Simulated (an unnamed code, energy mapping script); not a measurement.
# GdPd3: energy mapping under PBE+U (6 eV), part 2 of 3

Wanted: the magnetic order of GdPd3, its couplings and an estimate of its ordering temperature, by PBE+U (6 eV).

PBE with U = 6 eV on Gd f, ortho-atomic projectors; plane waves, U on orthogonalised atomic orbitals unless named otherwise, collinear spin, no spin–orbit coupling.

So far. Step 4 (Parallel start in cell A (8 atoms)): The run ends ferromagnetic.

The database entry behind the starting cell differs from later determinations by our own check (about 0.3 % short), so it need not match the best structure at ambient conditions.

## 5. Run 2 (compensated +−; cell A, 8 atoms)

This order reverses 6 of the 6 neighbours at 4.08 Å, 0 of the 12 neighbours at 5.77 Å and 8 of the 8 neighbours at 7.07 Å, counted for an average magnetic atom.

The input, input.yaml:

```yaml
crystal:
  lattice:
    - [-4.08, 0.0, -4.08]
    - [0.0, -4.08, -4.08]
    - [-4.08, -4.08, 0.0]
  atoms:
    - { symbol: Gd, position: [0.5, 0.5, 0.5], spin: 7.0 }
    - { symbol: Gd, position: [0.0, 0.0, 0.0], spin: -7.0 }
    - { symbol: Pd, position: [0.5, 0.0, 0.5] }
    - { symbol: Pd, position: [0.0, 0.5, 0.0] }
    - { symbol: Pd, position: [0.0, 0.5, 0.5] }
    - { symbol: Pd, position: [0.5, 0.0, 0.0] }
    - { symbol: Pd, position: [0.5, 0.5, 0.0] }
    - { symbol: Pd, position: [0.0, 0.0, 0.5] }
magnetization:
  spin_polarized: true
kpoints:
  mp_grid: { grid: [8, 8, 8] }
hamiltonian:
  xc: pbe
  hubbard:
    sites:
      - { species: Gd, l: f, u_eff: 6.0 }
      - { site: 0, l: f, u_eff: 6.0, starting_ns: [{ spin: up, occupation_matrix: gd1_major }, { spin: down, occupation_matrix: gd1_minor }] }
      - { site: 1, l: f, u_eff: 6.0, starting_ns: [{ spin: up, occupation_matrix: gd1_minor }, { spin: down, occupation_matrix: gd1_major }] }
    projectors: ortho-atomic
    occupation_matrices:
      gd1_major:
        matrix:
          - [0.999, 0.0, 0.0, 0.0, 0.0, 0.0, 0.0]
          - [0.0, 0.999, 0.0, 0.0, 0.0, 0.0, 0.0]
          - [0.0, 0.0, 0.999, 0.0, 0.0, 0.0, 0.0]
          - [0.0, 0.0, 0.0, 0.999, 0.0, 0.0, 0.0]
          - [0.0, 0.0, 0.0, 0.0, 0.999, 0.0, 0.0]
          - [0.0, 0.0, 0.0, 0.0, 0.0, 0.999, 0.0]
          - [0.0, 0.0, 0.0, 0.0, 0.0, 0.0, 0.999]
      gd1_minor:
        matrix:
          - [0.006, 0.0, 0.0, 0.0, 0.0, 0.0, 0.0]
          - [0.0, 0.008, 0.0, 0.0, 0.0, 0.002, 0.0]
          - [0.0, 0.0, 0.008, 0.0, 0.0, 0.0, -0.002]
          - [0.0, 0.0, 0.0, 0.009, 0.0, 0.0, 0.0]
          - [0.0, 0.0, 0.0, 0.0, 0.008, 0.0, 0.0]
          - [0.0, 0.002, 0.0, 0.0, 0.0, 0.007, 0.0]
          - [0.0, 0.0, -0.002, 0.0, 0.0, 0.0, 0.007]
scf:
  occupations: { method: fermi_dirac, width: 0.1 }
output:
  eigenvalues: true
  write_density: true
  write_potential: true
  elf: true
  volumetric_format: npy
```

Launch:

```bash
> dft run input.yaml --threads 4 --pin off --max-ram 8192MiB --backend cpu --events-out ev --progress --plain --runs-dir out
```

Numbers of over 12 decimals in the logs are rounded to 6 here.

What it wrote:

```text
[...]
Crystal: 8 atoms, lattice volume = 135.835 Å³
Basis set: ecut = 420 eV, 2685 PW (Γ)
Bands: 95, of which v1, the nominal top of the filled ones, is band 72 counted from 1 (71 counted from 0)
Symmetry: 16 space group operations
k-points: 59 of 512
[...]
Starting moments: Σ|m| = 14 μB on 2 of 8 sites
[...]
SCF iter   1: F=—  HF=-60544.961049 eV  |F-HF|=—  |Δ(HF+E_count)|=         —  Δρ=3.42e-1 (↑3.42e-1 ↓3.42e-1)  dr2=7.98e2  dr2_m=3.75e1  M=0.000 μB ∫|m|=7.115 μB  β_m=0.30  ethr=3.10e-3  ⟨swp⟩=5.3  Hψ=19975  notcnv=0  defer=10
[...]
SCF iter  13: F=-60507.632632 eV  HF=-60507.632632 eV  |F-HF|=3.42e-8  |Δ(HF+E_count)|=   2.78e-7  Δρ=2.81e-6 (↑2.81e-6 ↓2.81e-6)  dr2=6.66e-8  dr2_m=2.64e-10  M=0.000 μB ∫|m|=14.418 μB  ethr=6.94e-11  ⟨swp⟩=10.6  Hψ=26146  notcnv=0
SCF 1 converged in 13 iterations: F = -60507.632632 eV  dr2 = 6.66e-8
[...]
SCF converged after 13 iterations
Magnetization: 0.0000 μB (72.0000 up, 72.0000 down)
Absolute magnetization: 14.4112 μB (∫|ρ↑−ρ↓|, with the PAW one-centre terms)
[...]
Per-site moments (μB) at R_I (Å): [(7.027414, 1.190061), (-7.027414, 1.190061), (-2.826772141064334e-16, 1.190061), (2.826772141064334e-16, 1.190061), (-4.973973541169651e-16, 1.190061), (4.973973541169651e-16, 1.190061), (-5.710949946623552e-16, 1.190061), (5.710949946623552e-16, 1.190061)]
Free energy (F): -60507.632632 eV
[...]
Internal energy: -60507.525462 eV  (E = F + TS)
E sigma→0 (E₀):  -60507.579047 eV
Entropy (-TS):   -0.107170 eV (-13.396 meV/atom)
Fermi energy:    18.930678 eV
[...]
--- Specified on-site occupations, and those of the state reported ---
  electrons in the specified blocks: 14.0920 specified, 14.0936 found
[...]
--- Band table (eV; the first three rows and the last of 118) ---
  k-point 0 ↑: bands = [... 68 lower, 18.8415, 18.8415, 19.7018, 21.2224, 21.2224, 21.2224, 21.6308, 21.6308, ... 19 higher]
  k-point 1 ↑: bands = [... 68 lower, 18.6369, 18.7891, 19.0952, 20.8262, 21.1969, 21.1969, 21.6606, 21.6606, ... 19 higher]
  k-point 2 ↑: bands = [... 68 lower, 18.0940, 18.5383, 18.7038, 20.0757, 21.1608, 21.1608, 21.1667, 21.6099, ... 19 higher]
  k-point 58 ↓: bands = [... 68 lower, 17.4508, 17.5659, 18.0180, 18.0648, 18.8436, 21.1007, 21.1007, 21.1141, ... 19 higher]
Occupation matrices written to <dir>
```

Wall time 27 s (4 threads of Arm Neoverse V1, shared host); peak memory 1.4 GiB; 1.8 min of CPU time.

Spin moment in the sphere by atom:

| atom | spin moment in the sphere (μB) |
| --- | --- |
| Gd1 | 7.03 |
| Gd2 | -7.03 |
| Pd3 | 0.00 |
| Pd4 | 0.00 |
| Pd5 | 0.00 |
| Pd6 | 0.00 |
| Pd7 | 0.00 |
| Pd8 | 0.00 |

The run ends antiferromagnetic, 1.51 meV a magnetic atom below the parallel order of its cell (energies taken at zero occupation width, not the printed F).

Spin density in the ac plane at fractional y = 0.000, with atoms of Gd and Pd within 0.2 Å of it.

Ten even steps from '_' (-13 e/Å³) to '@' (0 e/Å³), each cell a mean:
```
..==%%@@@@@@@@@@@@@@@@@@@@@@@@**
####@@@@@@@@@@@@@@@@@@@@@@@@@@@@
@@@@@@@@@@@@@@@@@@@@@@@@@@@@@@@@
@@@@@@@@@@@@@@@@@@@@@@@@@@@@@@@@
@@@@@@@@@@@@@@@@@@@@@@@@@@@@@@@@
@@@@@@@@@@@@@@@@@@@@@@@@@@@@@@@@
@@@@@@@@@@@@@@@@@@@@@@@@@@@@@@@@
@@@@@@@@@@@@@@@@@@@@@@@@@@@@@@@@
@@@@@@@@@@@@@@@@@@@@@@@@@@@@@@@@
@@@@@@@@@@@@@@@@@@@@@@@@@@@@@@@@
@@@@@@@@@@@@@@@@@@@@@@@@@@@@@@@@
@@@@@@@@@@@@@@@@@@@@@@@@@@@@@@@@
@@@@@@@@@@@@@@@@@@@@@@@@@@@@@@@@
@@@@@@@@@@@@@@@@@@@@@@@@@@@@@@%%
**@@@@@@@@@@@@@@@@@@@@@@@@@@##==
__**@@@@@@@@@@@@@@@@@@@@@@@@##..
```
Columns run along a (5.8 Å), rows up along c (5.8 Å). Atoms in or near the plane, at fractional coordinates: Gd at (0.00, 0.00), Pd at (0.50, 0.50), Pd at (0.50, 0.00), Pd at (0.00, 0.50).

ELF in the ac plane at fractional y = 0.000, with atoms of Gd and Pd within 0.2 Å of it. It is the smooth field of the valence electrons, not physical close to the nuclei.

Values, 16 rows by 16 columns, each cell a mean:
```
0.51 0.73 0.78 0.40 0.14 0.26 0.44 0.49 0.39 0.46 0.51 0.30 0.17 0.26 0.69 0.78
0.81 0.82 0.78 0.45 0.14 0.20 0.27 0.41 0.50 0.52 0.47 0.29 0.22 0.15 0.32 0.69
0.52 0.64 0.58 0.32 0.13 0.19 0.23 0.24 0.31 0.37 0.33 0.24 0.23 0.21 0.15 0.26
0.16 0.22 0.22 0.15 0.15 0.22 0.23 0.22 0.21 0.21 0.21 0.21 0.22 0.23 0.22 0.17
0.24 0.17 0.14 0.16 0.21 0.28 0.30 0.26 0.22 0.21 0.22 0.22 0.21 0.24 0.29 0.30
0.44 0.29 0.23 0.23 0.24 0.39 0.50 0.48 0.39 0.25 0.21 0.22 0.21 0.33 0.47 0.51
0.50 0.45 0.27 0.23 0.23 0.39 0.53 0.46 0.49 0.45 0.25 0.21 0.21 0.37 0.52 0.46
0.31 0.49 0.39 0.23 0.22 0.31 0.50 0.38 0.32 0.49 0.39 0.22 0.21 0.31 0.50 0.39
0.37 0.48 0.47 0.26 0.21 0.22 0.41 0.48 0.38 0.46 0.48 0.26 0.22 0.24 0.41 0.49
0.52 0.52 0.46 0.28 0.21 0.21 0.24 0.41 0.50 0.53 0.50 0.30 0.23 0.23 0.27 0.44
0.37 0.40 0.34 0.23 0.21 0.23 0.21 0.22 0.31 0.39 0.39 0.28 0.22 0.19 0.20 0.26
0.19 0.24 0.23 0.22 0.22 0.21 0.21 0.21 0.22 0.23 0.24 0.21 0.15 0.13 0.14 0.14
0.22 0.15 0.20 0.23 0.22 0.23 0.28 0.26 0.23 0.23 0.23 0.16 0.15 0.32 0.45 0.40
0.66 0.34 0.16 0.20 0.23 0.34 0.46 0.47 0.39 0.27 0.23 0.14 0.22 0.58 0.78 0.78
0.77 0.73 0.34 0.15 0.24 0.40 0.52 0.48 0.49 0.45 0.29 0.17 0.22 0.64 0.82 0.73
0.33 0.77 0.66 0.22 0.19 0.37 0.52 0.37 0.31 0.50 0.44 0.24 0.16 0.52 0.81 0.51
```
Columns run along a (5.8 Å), rows up along c (5.8 Å). Atoms in or near the plane, at fractional coordinates: Gd at (0.00, 0.00), Pd at (0.50, 0.50), Pd at (0.50, 0.00), Pd at (0.00, 0.50).

## 6. Parallel start in cell B (8 atoms)

A new cell needs its own zero of energy.

This run holds the same structure in another cell (a 5.770 → 4.080 Å, α 60.0 → 90.0°, β 60.0 → 90.0°, γ 60.0 → 90.0°).

The input, input.yaml:

```yaml
crystal:
  lattice:
    - [-4.08, 0.0, 0.0]
    - [0.0, 4.08, 4.08]
    - [0.0, 4.08, -4.08]
  atoms:
    - { symbol: Gd, position: [0.0, 0.0, 0.0], spin: 7.0 }
    - { symbol: Gd, position: [0.0, 0.5, 0.5], spin: 7.0 }
    - { symbol: Pd, position: [0.0, 0.5, 0.0] }
    - { symbol: Pd, position: [0.0, 0.0, 0.5] }
    - { symbol: Pd, position: [0.5, 0.25, 0.75] }
    - { symbol: Pd, position: [0.5, 0.75, 0.25] }
    - { symbol: Pd, position: [0.5, 0.25, 0.25] }
    - { symbol: Pd, position: [0.5, 0.75, 0.75] }
magnetization:
  spin_polarized: true
kpoints:
  mp_grid: { grid: [10, 7, 7] }
hamiltonian:
  xc: pbe
  hubbard:
    sites:
      - { species: Gd, l: f, u_eff: 6.0 }
      - { site: 0, l: f, u_eff: 6.0, starting_ns: [{ spin: up, occupation_matrix: gd1_major }, { spin: down, occupation_matrix: gd1_minor }] }
      - { site: 1, l: f, u_eff: 6.0, starting_ns: [{ spin: up, occupation_matrix: gd1_major }, { spin: down, occupation_matrix: gd1_minor }] }
    projectors: ortho-atomic
    occupation_matrices:
      gd1_major:
        matrix:
          - [0.999, 0.0, 0.0, 0.0, 0.0, 0.0, 0.0]
          - [0.0, 0.999, 0.0, 0.0, 0.0, 0.0, 0.0]
          - [0.0, 0.0, 0.999, 0.0, 0.0, 0.0, 0.0]
          - [0.0, 0.0, 0.0, 0.999, 0.0, 0.0, 0.0]
          - [0.0, 0.0, 0.0, 0.0, 0.999, 0.0, 0.0]
          - [0.0, 0.0, 0.0, 0.0, 0.0, 0.999, 0.0]
          - [0.0, 0.0, 0.0, 0.0, 0.0, 0.0, 0.999]
      gd1_minor:
        matrix:
          - [0.006, 0.0, 0.0, 0.0, 0.0, 0.0, 0.0]
          - [0.0, 0.008, 0.0, 0.0, 0.0, 0.002, 0.0]
          - [0.0, 0.0, 0.008, 0.0, 0.0, 0.0, -0.002]
          - [0.0, 0.0, 0.0, 0.009, 0.0, 0.0, 0.0]
          - [0.0, 0.0, 0.0, 0.0, 0.008, 0.0, 0.0]
          - [0.0, 0.002, 0.0, 0.0, 0.0, 0.007, 0.0]
          - [0.0, 0.0, -0.002, 0.0, 0.0, 0.0, 0.007]
scf:
  occupations: { method: fermi_dirac, width: 0.1 }
output:
  eigenvalues: true
```

What it wrote:

```text
[...]
Crystal: 8 atoms, lattice volume = 135.835 Å³
Basis set: ecut = 420 eV, 2665 PW (Γ)
Bands: 95, of which v1, the nominal top of the filled ones, is band 72 counted from 1 (71 counted from 0)
Symmetry: 16 space group operations
k-points: 96 of 490
[...]
Starting moments: Σ|m| = 14 μB on 2 of 8 sites
[...]
k-point 1 ↑: bands = [... 68 lower, 17.0273, 17.1615, 17.3418, 17.6968, 17.8372, 17.8707, 18.1000, 18.3257, ... 19 higher]
  k-point 2 ↑: bands = [... 68 lower, 17.2059, 17.2546, 17.3486, 17.7220, 17.8501, 17.9670, 17.9833, 18.2714, ... 19 higher]
  k-point 95 ↓: bands = [... 68 lower, 21.1827, 21.2143, 22.3698, 22.4150, 22.4156, 22.4929, 22.9874, 22.9902, ... 19 higher]
Occupation matrices written to <dir>
[key lines of the parts left out:]
SCF converged after 15 iterations
Magnetization: 14.1923 μB (79.0961 up, 64.9039 down)
Free energy (F): -60507.631822 eV
Fermi energy:    18.931302 eV
```

It took 2 min on 4 threads; peak memory 2 GiB; 7.1 min of CPU time.

The run ends ferromagnetic. For each magnetic atom its energy differs from the parallel run of the first cell by -1.50 meV, an error that one common reference would have brought in.

## 7. Order 4: compensated +−, cell B of 8 atoms

This order reverses 4 of the 6 neighbours at 4.08 Å, 8 of the 12 neighbours at 5.77 Å and 0 of the 8 neighbours at 7.07 Å, counted for an average magnetic atom.

input.yaml: that of step 6 with these lines changed.

```diff
@@ -7,3 +7,3 @@
     - { symbol: Gd, position: [0.0, 0.0, 0.0], spin: 7.0 }
-    - { symbol: Gd, position: [0.0, 0.5, 0.5], spin: 7.0 }
+    - { symbol: Gd, position: [0.0, 0.5, 0.5], spin: -7.0 }
     - { symbol: Pd, position: [0.0, 0.5, 0.0] }
@@ -24,3 +24,3 @@
       - { site: 0, l: f, u_eff: 6.0, starting_ns: [{ spin: up, occupation_matrix: gd1_major }, { spin: down, occupation_matrix: gd1_minor }] }
-      - { site: 1, l: f, u_eff: 6.0, starting_ns: [{ spin: up, occupation_matrix: gd1_major }, { spin: down, occupation_matrix: gd1_minor }] }
+      - { site: 1, l: f, u_eff: 6.0, starting_ns: [{ spin: up, occupation_matrix: gd1_minor }, { spin: down, occupation_matrix: gd1_major }] }
     projectors: ortho-atomic
```

What it wrote:

```text
[...]
Crystal: 8 atoms, lattice volume = 135.835 Å³
Basis set: ecut = 420 eV, 2665 PW (Γ)
Bands: 95, of which v1, the nominal top of the filled ones, is band 72 counted from 1 (71 counted from 0)
Symmetry: 8 space group operations
k-points: 96 of 490
[...]
Starting moments: Σ|m| = 14 μB on 2 of 8 sites
[...]
k-point 1 ↑: bands = [... 68 lower, 18.3120, 18.6466, 18.6800, 18.8020, 21.0687, 21.1886, 21.9344, 21.9767, ... 19 higher]
  k-point 2 ↑: bands = [... 68 lower, 18.2629, 18.2681, 18.5574, 18.6834, 20.9621, 20.9980, 21.3441, 21.4400, ... 19 higher]
  k-point 95 ↓: bands = [... 68 lower, 17.2890, 17.6275, 17.6527, 18.1309, 18.1934, 21.0380, 21.1116, 21.1371, ... 19 higher]
Occupation matrices written to <dir>
[key lines of the parts left out:]
SCF converged after 15 iterations
Magnetization: 0.0000 μB (72.0000 up, 72.0000 down)
Free energy (F): -60507.630949 eV
Fermi energy:    18.932756 eV
```

Wall time 51 s (4 threads); peak memory 1.9 GiB; 3.3 min of CPU time.

The run ends antiferromagnetic, 0.68 meV a magnetic atom above the parallel order of its cell (energies taken at zero occupation width, not the printed F).

## 8. Parallel start in cell C (8 atoms)

A new cell needs its own zero of energy.

This run holds the same structure in another cell (b 5.770 → 4.080 Å, c 5.770 → 8.160 Å).

The input, input.yaml:

```yaml
crystal:
  lattice:
    - [4.08, 0.0, 0.0]
    - [0.0, 4.08, 0.0]
    - [0.0, 0.0, 8.16]
  atoms:
    - { symbol: Gd, position: [0.0, 0.0, 0.0], spin: 7.0 }
    - { symbol: Gd, position: [0.0, 0.0, 0.5], spin: 7.0 }
    - { symbol: Pd, position: [0.0, 0.5, 0.25] }
    - { symbol: Pd, position: [0.0, 0.5, 0.75] }
    - { symbol: Pd, position: [0.5, 0.0, 0.25] }
    - { symbol: Pd, position: [0.5, 0.0, 0.75] }
    - { symbol: Pd, position: [0.5, 0.5, 0.0] }
    - { symbol: Pd, position: [0.5, 0.5, 0.5] }
magnetization:
  spin_polarized: true
kpoints:
  mp_grid: { grid: [10, 10, 5] }
hamiltonian:
  xc: pbe
  hubbard:
    sites:
      - { species: Gd, l: f, u_eff: 6.0 }
      - { site: 0, l: f, u_eff: 6.0, starting_ns: [{ spin: up, occupation_matrix: gd1_major }, { spin: down, occupation_matrix: gd1_minor }] }
      - { site: 1, l: f, u_eff: 6.0, starting_ns: [{ spin: up, occupation_matrix: gd1_major }, { spin: down, occupation_matrix: gd1_minor }] }
    projectors: ortho-atomic
    occupation_matrices:
      gd1_major:
        matrix:
          - [0.999, 0.0, 0.0, 0.0, 0.0, 0.0, 0.0]
          - [0.0, 0.999, 0.0, 0.0, 0.0, 0.0, 0.0]
          - [0.0, 0.0, 0.999, 0.0, 0.0, 0.0, 0.0]
          - [0.0, 0.0, 0.0, 0.999, 0.0, 0.0, 0.0]
          - [0.0, 0.0, 0.0, 0.0, 0.999, 0.0, 0.0]
          - [0.0, 0.0, 0.0, 0.0, 0.0, 0.999, 0.0]
          - [0.0, 0.0, 0.0, 0.0, 0.0, 0.0, 0.999]
      gd1_minor:
        matrix:
          - [0.006, 0.0, 0.0, 0.0, 0.0, 0.0, 0.0]
          - [0.0, 0.008, 0.0, 0.0, 0.0, 0.002, 0.0]
          - [0.0, 0.0, 0.008, 0.0, 0.0, 0.0, -0.002]
          - [0.0, 0.0, 0.0, 0.009, 0.0, 0.0, 0.0]
          - [0.0, 0.0, 0.0, 0.0, 0.008, 0.0, 0.0]
          - [0.0, 0.002, 0.0, 0.0, 0.0, 0.007, 0.0]
          - [0.0, 0.0, -0.002, 0.0, 0.0, 0.0, 0.007]
scf:
  occupations: { method: fermi_dirac, width: 0.1 }
output:
  eigenvalues: true
```

What it wrote:

```text
[...]
Crystal: 8 atoms, lattice volume = 135.835 Å³
Basis set: ecut = 420 eV, 2699 PW (Γ)
Bands: 95, of which v1, the nominal top of the filled ones, is band 72 counted from 1 (71 counted from 0)
Symmetry: 32 space group operations
[...]
k-points: 63 of 500
[...]
Starting moments: Σ|m| = 14 μB on 2 of 8 sites
[...]
k-point 1 ↑: bands = [... 68 lower, 17.2841, 17.5012, 17.8217, 17.8915, 18.0347, 18.0367, 18.3347, 18.6635, ... 19 higher]
  k-point 2 ↑: bands = [... 68 lower, 17.5886, 17.6587, 17.8032, 17.9142, 18.0155, 18.1559, 18.1764, 18.1764, ... 19 higher]
  k-point 62 ↓: bands = [... 68 lower, 21.2296, 21.2296, 22.2263, 22.2263, 22.3958, 22.3958, 22.9588, 22.9726, ... 19 higher]
Occupation matrices written to <dir>
[key lines of the parts left out:]
SCF converged after 13 iterations
Magnetization: 14.2006 μB (79.1003 up, 64.8997 down)
Free energy (F): -60507.631772 eV
Fermi energy:    18.953722 eV
```

The job ended after 56 s (4 threads; peak memory 1.5 GiB; 3.5 min of CPU time).

The run ends ferromagnetic. For each magnetic atom its energy differs from the parallel run of the first cell by -2.87 meV, an error that one common reference would have brought in.

## 9. Order 6: compensated +−, cell C of 8 atoms

This order reverses 2 of the 6 neighbours at 4.08 Å, 8 of the 12 neighbours at 5.77 Å and 8 of the 8 neighbours at 7.07 Å, counted for an average magnetic atom.

input.yaml: that of step 8 with these lines changed.

```diff
@@ -7,3 +7,3 @@
     - { symbol: Gd, position: [0.0, 0.0, 0.0], spin: 7.0 }
-    - { symbol: Gd, position: [0.0, 0.0, 0.5], spin: 7.0 }
+    - { symbol: Gd, position: [0.0, 0.0, 0.5], spin: -7.0 }
     - { symbol: Pd, position: [0.0, 0.5, 0.25] }
@@ -24,3 +24,3 @@
       - { site: 0, l: f, u_eff: 6.0, starting_ns: [{ spin: up, occupation_matrix: gd1_major }, { spin: down, occupation_matrix: gd1_minor }] }
-      - { site: 1, l: f, u_eff: 6.0, starting_ns: [{ spin: up, occupation_matrix: gd1_major }, { spin: down, occupation_matrix: gd1_minor }] }
+      - { site: 1, l: f, u_eff: 6.0, starting_ns: [{ spin: up, occupation_matrix: gd1_minor }, { spin: down, occupation_matrix: gd1_major }] }
     projectors: ortho-atomic
```

What it wrote:

```text
[...]
Crystal: 8 atoms, lattice volume = 135.835 Å³
Basis set: ecut = 420 eV, 2699 PW (Γ)
Bands: 95, of which v1, the nominal top of the filled ones, is band 72 counted from 1 (71 counted from 0)
Symmetry: 16 space group operations
[...]
k-points: 63 of 500
[...]
Starting moments: Σ|m| = 14 μB on 2 of 8 sites
[...]
k-point 1 ↑: bands = [... 68 lower, 18.6501, 18.6501, 18.8447, 18.8464, 21.3324, 21.3324, 21.6322, 21.8527, ... 19 higher]
  k-point 2 ↑: bands = [... 68 lower, 18.1654, 18.8452, 18.8459, 19.1625, 20.4161, 21.7092, 21.7092, 21.9859, ... 19 higher]
  k-point 62 ↓: bands = [... 68 lower, 18.0067, 18.2719, 18.3056, 18.9691, 19.8819, 21.0516, 21.0516, 21.1656, ... 19 higher]
Occupation matrices written to <dir>
[key lines of the parts left out:]
SCF converged after 13 iterations
Magnetization: 0.0000 μB (72.0000 up, 72.0000 down)
Free energy (F): -60507.628083 eV
Fermi energy:    18.950669 eV
```

Wall time 26 s (4 threads); peak memory 1.4 GiB; 1.7 min of CPU time.

The run ends antiferromagnetic, 2.47 meV a magnetic atom above the parallel order of its cell (energies taken at zero occupation width, not the printed F).

(Continued in part 3 of 3.)

[Logs and program files are shortened in this print: banners, set-up blocks, solver, clock and traceback lines can be left out without a mark of their own.]

[Logs are printed without paths, hosts, clocks, repeated set-up lines and the standing remarks that a program may print on its own settings, such as how far it seeks lower states.]

[Hosts, paths, dates, database ids (printed as entryN), source tags and the programs' standing remarks are cut or masked in the printed files.]

[Where a cell is said to come from a database of computed structures, the database is the Materials Project.]
